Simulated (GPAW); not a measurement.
## A GW run on SnO (Romarchite) in GPAW, with inputs changed

A base run on SnO (Romarchite), then changed inputs.

Program: GPAW 26.7.0. Level of theory: LDA and many-body steps on it, plane waves. Results are calculated unless marked as measured.

### Step 1. Starting point

It takes space group P4/nmm (No. 129, tetragonal). The conventional cell has a = 3.799 Å, b = 3.799 Å, c = 4.841 Å, α = 90.00°, β = 90.00°, γ = 90.00°. Nearest to Sn lie 4 O at 2.22 Å. O has 4 Sn at 2.22 Å nearest. Farther neighbours and most contacts between anions are not listed.

Structure file:

```
Sn O
1.0
     3.79860    0.00000    0.00000
     0.00000    3.79860    0.00000
     0.00000    0.00000    4.84080
Sn O
2 2
Direct
  0.50000 0.00000 0.23690
  0.00000 0.50000 0.76310
  0.00000 0.00000 0.00000
  0.50000 0.50000 0.00000
```

The cell and positions come from the Crystallography Open Database and are kept as given unless a step says otherwise.

### Step 2. Base

This step: GPAW 26.7.0; G0W0 on LDA, plane waves, PAW.

G0W0 replaces the xc potential by the self-energy, built once from these orbitals. Only a window of levels is corrected, while the sums run over the empty bands that the input names.

Contents of run.py:

```python
import json
import numpy as np
from gpaw.mpi import world
from gpaw.response.g0w0 import G0W0

gw = G0W0('full.gpw',
    filename='gw',
    kpts=[0, 15],
    bands=(18, 22),
    ecut=125,
    nbands=221,
    integrate_gamma='WS',
    ppa=True)
gw.calculate()
res = {mode: {k: v for k, v in r.items() if k != 'sigma_eskwn'}
       for mode, r in gw.all_results.items()}

if world.rank == 0:
    with open('result.json', 'w') as f:
        json.dump(res, f, default=lambda x: x.tolist())
```

Started as:

```sh
mpirun -n 8 gpaw python run.py
```

Numbers of over 12 decimals in the logs are rounded to 6 here.

What it wrote:

```text
Using integrator: PointIntegrator
FrequencyGridDescriptor(from 0.000+0.000j to 0.000+27.211j eV, 2 points)
Nonperiodic BCs:  [False False False]
Using integrator: PointIntegrator
FrequencyGridDescriptor(from 0.000+0.000j to 0.000+27.211j eV, 2 points)
Nonperiodic BCs:  [False False False]
  ___  _ _ _
 |   || | | |
 | | || | | |
 |__ ||_____|
 |___|

BZ k-points: Symmetries present (total): 8

  [... matrices ...]
64 k-points: 4 x 4 x 4 Monkhorst-Pack grid + [1/8,1/8,1/8]
18 k-points in the irreducible part of the Brillouin zone
       k-points in crystal coordinates                weights
   0:     0.00000000    0.00000000    0.00000000          1/64
   1:     0.00000000    0.00000000    0.25000000          2/64
   2:     0.00000000    0.00000000    0.50000000          1/64
   3:     0.25000000    0.00000000    0.00000000          4/64
   4:     0.25000000    0.00000000    0.25000000          8/64
   5:     0.25000000    0.00000000    0.50000000          4/64
   6:     0.25000000    0.25000000    0.00000000          4/64
   7:     0.25000000    0.25000000    0.25000000          8/64
   8:     0.25000000    0.25000000    0.50000000          4/64
   9:     0.50000000    0.00000000    0.00000000          2/64
          ...
  17:     0.50000000    0.50000000    0.50000000          1/64

Distributing spins, k-points and bands (1 x 2 x 4) over 8 processes
Number of blocks: 1

Quasi particle states:
k-points (IBZ indices): [0, 15]
Band range: (18, 22)
  [... matrices ...]
Computational parameters:
Plane wave cut-off: 125 eV
Number of bands: 221
Coulomb cutoff: None
Broadening: 0.1 eV

fxc modes: GW
Kernel: RPA
Using Godby-Needs plasmon-pole approximation:
  Fitting energy: i*E0, E0 = 1.000 Hartree
Summing all q:

Calculating screened Coulomb potential
No Coulomb truncation
FrequencyGridDescriptor(from 0.000+0.000j to 0.000+27.211j eV, 2 points)
Removing empty qpoint cache files...

Calculating chi0 body with:
    Ground state adapter containing:
    Number of spins: 1
    Number of kpoints: 64
    Number of irreducible kpoints: 18
    Number of completely occupied states: 20
    Number of partially occupied states: 20
    Occupied states memory: 4.921875 M / cpu

    Linear response parametrization:
    q_c: [0.0, 0.0, 0.0]
    Number of frequency points: 2
    Planewave cutoff: 125.0
    Number of bands: 221
    Number of planewaves: 229
    Broadening (eta): 1e-06
    comm.size: 8
    kncomm.size: 8
    blockcomm.size: 1

    Memory estimate of potentially large arrays:
        chi0_wGG: 1.600372 M / cpu
Integrating chi0 body.

Symmetries of q_c:
    Direct symmetries (Uq -> q): 8
    Indirect symmetries (TUq -> q): 8
In total 16 allowed symmetries.

  [... matrices ...]
18 groups of equivalent kpoints. 71.875% reduction.

Integral kind: response function
Integrating chi0 head and wings.

Symmetries of q_c:
    Direct symmetries (Uq -> q): 8
    Indirect symmetries (TUq -> q): 8
In total 16 allowed symmetries.

  [... matrices ...]
18 groups of equivalent kpoints. 71.875% reduction.

Integral kind: response function wings

Calculating chi0 body with:
    Ground state adapter containing:
    Number of spins: 1
    Number of kpoints: 64
    Number of irreducible kpoints: 18
    Number of completely occupied states: 20
    Number of partially occupied states: 20
    Occupied states memory: 4.921875 M / cpu

    Linear response parametrization:
[... the further q-points ...]

Results:
f:      Occupation numbers
eps:     KS-eigenvalues [eV]
vxc:     KS vxc [eV]
exx:     Exact exchange [eV]
sigma:   Self-energies [eV]
dsigma:  Self-energy derivatives
Z:       Renormalization factors
qp:      QP-energies [eV]

k-point 0 (0): (0.000, 0.000, 0.000)                GW
band       f     eps     vxc     exx   sigma  dsigma       Z      qp
                                                                   GW
  18   1.000   3.244 -20.965 -25.856   4.809  -0.364   0.733   3.184
  19   1.000   6.426 -18.344 -18.796   0.830  -0.271   0.787   6.723
  20   0.000   8.505 -15.388 -10.511  -3.830  -0.234   0.811   9.353
  21   0.000  10.643 -13.523  -8.378  -4.246  -0.237   0.808  11.369

k-point 1 (15): (0.500, 0.500, 0.000)                GW
band       f     eps     vxc     exx   sigma  dsigma       Z      qp
                                                                   GW
  18   1.000   4.583 -15.619 -17.511   1.583  -0.267   0.789   4.340
  19   1.000   4.583 -15.619 -17.511   1.583  -0.267   0.789   4.340
  20   0.000   6.573 -11.698  -8.008  -3.229  -0.226   0.816   6.949
  21   0.000   6.573 -11.698  -8.008  -3.229  -0.226   0.816   6.949
```

Wall time 2.6 min (8 MPI ranks of Intel Xeon Platinum 8259CL at 2.50GHz (Skylake/Cascade Lake), shared host); peak memory 2.9 GiB; 21 min of CPU time.

This step gave:

```
G0W0 gap on the points computed              : 0.2255 eV
least direct G0W0 gap on the computed points : 2.609 eV
Z at the valence top                         : 0.7869
Z at the conduction bottom                   : 0.8157
starting gap on the mesh                     : 0.1472 eV
k of the valence top                         : 0, 0, 0
k of the conduction bottom                   : 0.5, 0.5, 0
```

The gap on the mesh goes from 0.15 eV to 0.23 eV, a correction of +0.08 eV.

### Step 3. Fit frequency of the plasmon pole

run.py: that of step 2 with these lines changed.

```diff
@@ -12,3 +12,4 @@
     integrate_gamma='WS',
-    ppa=True)
+    ppa=True,
+    E0=50.0)
 gw.calculate()
```

Started as:

```sh
mpirun -n 8 gpaw python run.py
```

What it wrote:

```text
Using integrator: PointIntegrator
FrequencyGridDescriptor(from 0.000+0.000j to 0.000+50.000j eV, 2 points)
Nonperiodic BCs:  [False False False]
Using integrator: PointIntegrator
FrequencyGridDescriptor(from 0.000+0.000j to 0.000+50.000j eV, 2 points)
Nonperiodic BCs:  [False False False]
  ___  _ _ _
 |   || | | |
 | | || | | |
 |__ ||_____|
 |___|

BZ k-points: Symmetries present (total): 8

  [... matrices ...]
64 k-points: 4 x 4 x 4 Monkhorst-Pack grid + [1/8,1/8,1/8]
18 k-points in the irreducible part of the Brillouin zone
       k-points in crystal coordinates                weights
   0:     0.00000000    0.00000000    0.00000000          1/64
   1:     0.00000000    0.00000000    0.25000000          2/64
   2:     0.00000000    0.00000000    0.50000000          1/64
[...]
9:     0.50000000    0.00000000    0.00000000          2/64
          ...
  17:     0.50000000    0.50000000    0.50000000          1/64

Distributing spins, k-points and bands (1 x 2 x 4) over 8 processes
Number of blocks: 1

Quasi particle states:
k-points (IBZ indices): [0, 15]
Band range: (18, 22)
  [... matrices ...]
Computational parameters:
Plane wave cut-off: 125 eV
Number of bands: 221
Coulomb cutoff: None
Broadening: 0.1 eV

fxc modes: GW
Kernel: RPA
Using Godby-Needs plasmon-pole approximation:
  Fitting energy: i*E0, E0 = 1.837 Hartree
Summing all q:

Calculating screened Coulomb potential
No Coulomb truncation
FrequencyGridDescriptor(from 0.000+0.000j to 0.000+50.000j eV, 2 points)
Removing empty qpoint cache files...

Calculating chi0 body with:
    Ground state adapter containing:
    Number of spins: 1
    Number of kpoints: 64
    Number of irreducible kpoints: 18
    Number of completely occupied states: 20
    Number of partially occupied states: 20
[...]
Number of frequency points: 2
    Planewave cutoff: 125.0
    Number of bands: 221
    Number of planewaves: 229
    Broadening (eta): 1e-06
    comm.size: 8
    kncomm.size: 8
    blockcomm.size: 1

    Memory estimate of potentially large arrays:
        chi0_wGG: 1.600372 M / cpu
Integrating chi0 body.

Symmetries of q_c:
    Direct symmetries (Uq -> q): 8
    Indirect symmetries (TUq -> q): 8
In total 16 allowed symmetries.

  [... matrices ...]
18 groups of equivalent kpoints. 71.875% reduction.

Integral kind: response function
Integrating chi0 head and wings.

Symmetries of q_c:
    Direct symmetries (Uq -> q): 8
    Indirect symmetries (TUq -> q): 8
In total 16 allowed symmetries.

  [... matrices ...]
18 groups of equivalent kpoints. 71.875% reduction.

Integral kind: response function wings

Calculating chi0 body with:
    Ground state adapter containing:
    Number of spins: 1
    Number of kpoints: 64
    Number of irreducible kpoints: 18
    Number of completely occupied states: 20
    Number of partially occupied states: 20
    Occupied states memory: 4.921875 M / cpu

    Linear response parametrization:
[... the further q-points ...]

Results:
f:      Occupation numbers
eps:     KS-eigenvalues [eV]
vxc:     KS vxc [eV]
exx:     Exact exchange [eV]
sigma:   Self-energies [eV]
dsigma:  Self-energy derivatives
Z:       Renormalization factors
qp:      QP-energies [eV]

k-point 0 (0): (0.000, 0.000, 0.000)                GW
band       f     eps     vxc     exx   sigma  dsigma       Z      qp
                                                                   GW
  18   1.000   3.244 -20.965 -25.856   4.702  -0.331   0.751   3.102
  19   1.000   6.426 -18.344 -18.796   0.742  -0.245   0.803   6.659
  20   0.000   8.505 -15.388 -10.511  -3.909  -0.211   0.826   9.304
[...]
k-point 1 (15): (0.500, 0.500, 0.000)                GW
band       f     eps     vxc     exx   sigma  dsigma       Z      qp
                                                                   GW
[...]
20   0.000   6.573 -11.698  -8.008  -3.344  -0.206   0.829   6.860
  21   0.000   6.573 -11.698  -8.008  -3.344  -0.206   0.829   6.860
```

Run time: 2.6 min. Hardware: 8 MPI ranks; peak memory 2.9 GiB; 21 min of CPU time.

This step gave:

| Item | Value |
| --- | --- |
| G0W0 gap on the points computed | 0.2009 eV |
| least direct G0W0 gap on the computed points | 2.618 eV |
| Z at the valence top | 0.8032 |
| Z at the conduction bottom | 0.8294 |
| starting gap on the mesh | 0.1472 eV |
| k of the valence top | 0, 0, 0 |
| k of the conduction bottom | 0.5, 0.5, 0 |

Against G0W0 in GPAW (4×4×4 mesh, 221 bands, screening to 125 eV, Godby-Needs plasmon pole), the gap moves by −0.025 eV.

### Step 4. Fewer bands

run.py: that of step 3 with these lines changed.

```diff
@@ -10,6 +10,5 @@
     ecut=125,
-    nbands=221,
+    nbands=30,
     integrate_gamma='WS',
-    ppa=True,
-    E0=50.0)
+    ppa=True)
 gw.calculate()
```

Started as:

```sh
mpirun -n 8 gpaw python run.py
```

What it wrote:

```text
Using integrator: PointIntegrator
FrequencyGridDescriptor(from 0.000+0.000j to 0.000+27.211j eV, 2 points)
Nonperiodic BCs:  [False False False]
Using integrator: PointIntegrator
FrequencyGridDescriptor(from 0.000+0.000j to 0.000+27.211j eV, 2 points)
Nonperiodic BCs:  [False False False]
  ___  _ _ _
 |   || | | |
 | | || | | |
 |__ ||_____|
 |___|

BZ k-points: Symmetries present (total): 8

  [... matrices ...]
64 k-points: 4 x 4 x 4 Monkhorst-Pack grid + [1/8,1/8,1/8]
18 k-points in the irreducible part of the Brillouin zone
       k-points in crystal coordinates                weights
   0:     0.00000000    0.00000000    0.00000000          1/64
   1:     0.00000000    0.00000000    0.25000000          2/64
   2:     0.00000000    0.00000000    0.50000000          1/64
[...]
9:     0.50000000    0.00000000    0.00000000          2/64
          ...
  17:     0.50000000    0.50000000    0.50000000          1/64

Distributing spins, k-points and bands (1 x 2 x 4) over 8 processes
Number of blocks: 1

Quasi particle states:
k-points (IBZ indices): [0, 15]
Band range: (18, 22)
  [... matrices ...]
Computational parameters:
Plane wave cut-off: 125 eV
Number of bands: 30
Coulomb cutoff: None
Broadening: 0.1 eV

fxc modes: GW
Kernel: RPA
Using Godby-Needs plasmon-pole approximation:
  Fitting energy: i*E0, E0 = 1.000 Hartree
Summing all q:

Calculating screened Coulomb potential
No Coulomb truncation
FrequencyGridDescriptor(from 0.000+0.000j to 0.000+27.211j eV, 2 points)
Removing empty qpoint cache files...

Calculating chi0 body with:
    Ground state adapter containing:
    Number of spins: 1
    Number of kpoints: 64
    Number of irreducible kpoints: 18
    Number of completely occupied states: 20
    Number of partially occupied states: 20
[...]
Number of frequency points: 2
    Planewave cutoff: 125.0
    Number of bands: 30
    Number of planewaves: 229
    Broadening (eta): 1e-06
    comm.size: 8
    kncomm.size: 8
    blockcomm.size: 1

    Memory estimate of potentially large arrays:
        chi0_wGG: 1.600372 M / cpu
Integrating chi0 body.

Symmetries of q_c:
    Direct symmetries (Uq -> q): 8
    Indirect symmetries (TUq -> q): 8
In total 16 allowed symmetries.

  [... matrices ...]
18 groups of equivalent kpoints. 71.875% reduction.

Integral kind: response function
Integrating chi0 head and wings.

Symmetries of q_c:
    Direct symmetries (Uq -> q): 8
    Indirect symmetries (TUq -> q): 8
In total 16 allowed symmetries.

  [... matrices ...]
18 groups of equivalent kpoints. 71.875% reduction.

Integral kind: response function wings

Calculating chi0 body with:
    Ground state adapter containing:
    Number of spins: 1
    Number of kpoints: 64
    Number of irreducible kpoints: 18
    Number of completely occupied states: 20
    Number of partially occupied states: 20
    Occupied states memory: 4.921875 M / cpu

    Linear response parametrization:
[... the further q-points ...]

Results:
f:      Occupation numbers
eps:     KS-eigenvalues [eV]
vxc:     KS vxc [eV]
exx:     Exact exchange [eV]
sigma:   Self-energies [eV]
dsigma:  Self-energy derivatives
Z:       Renormalization factors
qp:      QP-energies [eV]

k-point 0 (0): (0.000, 0.000, 0.000)                GW
band       f     eps     vxc     exx   sigma  dsigma       Z      qp
                                                                   GW
  18   1.000   3.244 -20.965 -25.856   5.785  -0.398   0.715   3.883
  19   1.000   6.426 -18.344 -18.796   2.099  -0.283   0.780   7.709
  20   0.000   8.505 -15.388 -10.511  -2.248  -0.229   0.813  10.643
[...]
k-point 1 (15): (0.500, 0.500, 0.000)                GW
band       f     eps     vxc     exx   sigma  dsigma       Z      qp
                                                                   GW
[...]
20   0.000   6.573 -11.698  -8.008  -2.008  -0.228   0.814   7.942
  21   0.000   6.573 -11.698  -8.008  -2.008  -0.228   0.814   7.942
```

Run time: 27 s. Hardware: 8 MPI ranks; peak memory 2.7 GiB; 3.6 min of CPU time.

Numbers from this step:

* G0W0 gap on the points computed: 0.2329 eV
* least direct G0W0 gap on the computed points: 2.668 eV
* Z at the valence top: 0.7796
* Z at the conduction bottom: 0.8140
* starting gap on the mesh: 0.1472 eV
* k of the valence top: 0, 0, 0
* k of the conduction bottom: 0.5, 0.5, 0

(Part 1 of 2 ends here.)

[Paths, hosts, dates, memory and timing lines, banners, echoed tables and standing remarks are left out of the program output.]

[Logs are printed without paths, hosts, clocks, repeated set-up lines and the standing remarks that a program may print on its own settings, such as how far it seeks lower states.]

[Runs of the session that timed out or met a known fault of the program may be left out.]

[Hosts, paths, dates, database ids (printed as entryN), source tags and the programs' standing remarks are cut or masked in the printed files.]
